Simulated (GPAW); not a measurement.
Two runs for the Ge K edge of atom 1 in Cu2GeS3 (Cc). Run A: GPAW, LDA, excited-electron core hole (neutral cell), 12-atom cell with 6.4 Å between holes, 3×3×3 k points, dipole transitions, Gaussian full width 1.96 eV up to 4 eV, rising linearly to 3.5 eV at 25 eV. Run B has a fault in its input.

Energy from the lowest empty level; intensity scaled to a mean of 1 over the first 20 eV:

```csv
E (eV),A,B
-2.0,0.00,0.00
-1.5,0.02,0.00
-1.0,0.08,0.00
-0.5,0.25,0.00
0.0,0.62,0.81
0.5,1.25,0.14
1.0,2.03,1.07
1.5,2.60,7.23
2.0,2.70,2.55
2.5,2.35,1.73
3.0,1.82,1.85
3.5,1.38,0.20
4.0,1.09,1.06
4.5,0.95,1.04
5.0,0.87,0.89
5.5,0.79,0.09
6.0,0.70,0.62
6.5,0.64,0.34
7.0,0.61,1.07
7.5,0.63,0.15
8.0,0.68,0.08
8.5,0.75,0.48
9.0,0.81,1.20
9.5,0.84,0.59
10.0,0.84,0.51
10.5,0.83,0.10
11.0,0.83,1.56
11.5,0.83,0.28
12.0,0.81,1.05
12.5,0.79,0.45
13.0,0.77,0.70
13.5,0.78,0.06
14.0,0.81,0.58
14.5,0.83,0.29
15.0,0.83,1.68
15.5,0.81,1.13
16.0,0.79,0.20
16.5,0.76,0.64
17.0,0.75,0.48
17.5,0.75,0.38
18.0,0.74,0.36
18.5,0.73,1.52
19.0,0.71,0.51
19.5,0.68,0.30
20.0,0.66,0.28
20.5,0.65,0.68
21.0,0.65,0.29
21.5,0.66,1.08
22.0,0.67,0.50
22.5,0.68,0.48
23.0,0.69,0.80
23.5,0.69,0.24
24.0,0.69,0.77
24.5,0.67,0.79
25.0,0.67,0.92
25.5,0.66,1.28
26.0,0.67,0.59
26.5,0.69,0.44
27.0,0.71,0.41
27.5,0.74,0.76
28.0,0.77,1.34
28.5,0.78,1.19
29.0,0.78,0.32
29.5,0.76,0.78
30.0,0.72,1.93
30.5,0.67,0.16
```

What went wrong in run B?

The broadening is far too small for the k mesh. Against the first run the r.m.s. difference is 89 %. The highest intensity below 24 eV goes from 1.8 eV (2.73) to 1.8 eV (11.07). Other settings could leave a like mark; this is the one that was changed.

Run times and hardware (GPAW, LDA, Cu2GeS3, 12 atoms, k-mesh 3×3×3, cutoff 430 eV), all on 4 MPI ranks of Intel Xeon Platinum 8488C (Sapphire Rapids), shared host:

| run | spectrum's k-mesh | empty bands | core hole | wall time |
| --- | --- | --- | --- | --- |
| SCF | – | – | – | 23 s |
| core-level spectrum | 3×3×3 | 133 | XCH | 58 s |
| core-level spectrum (altered settings) | 3×3×3 | 133 | XCH | 57 s |

[Banner, clock and machine lines of the logs are left out without a mark of their own.]

[Logs are printed without paths, hosts, clocks, repeated set-up lines and the standing remarks that a program may print on its own settings, such as how far it seeks lower states.]

[Hosts, paths, dates, database ids (printed as entryN), source tags and the programs' standing remarks are cut or masked in the printed files.]

[Lists of maxima count a maximum above −3 eV only where it reaches 4 % of the highest in the window and stands out from its surroundings by 2 % of it (1.5 % where it reaches 55 %); shoulders and weaker maxima are passed over, and of the rest the first, up to two pre-edge ones and the few strongest are named.]
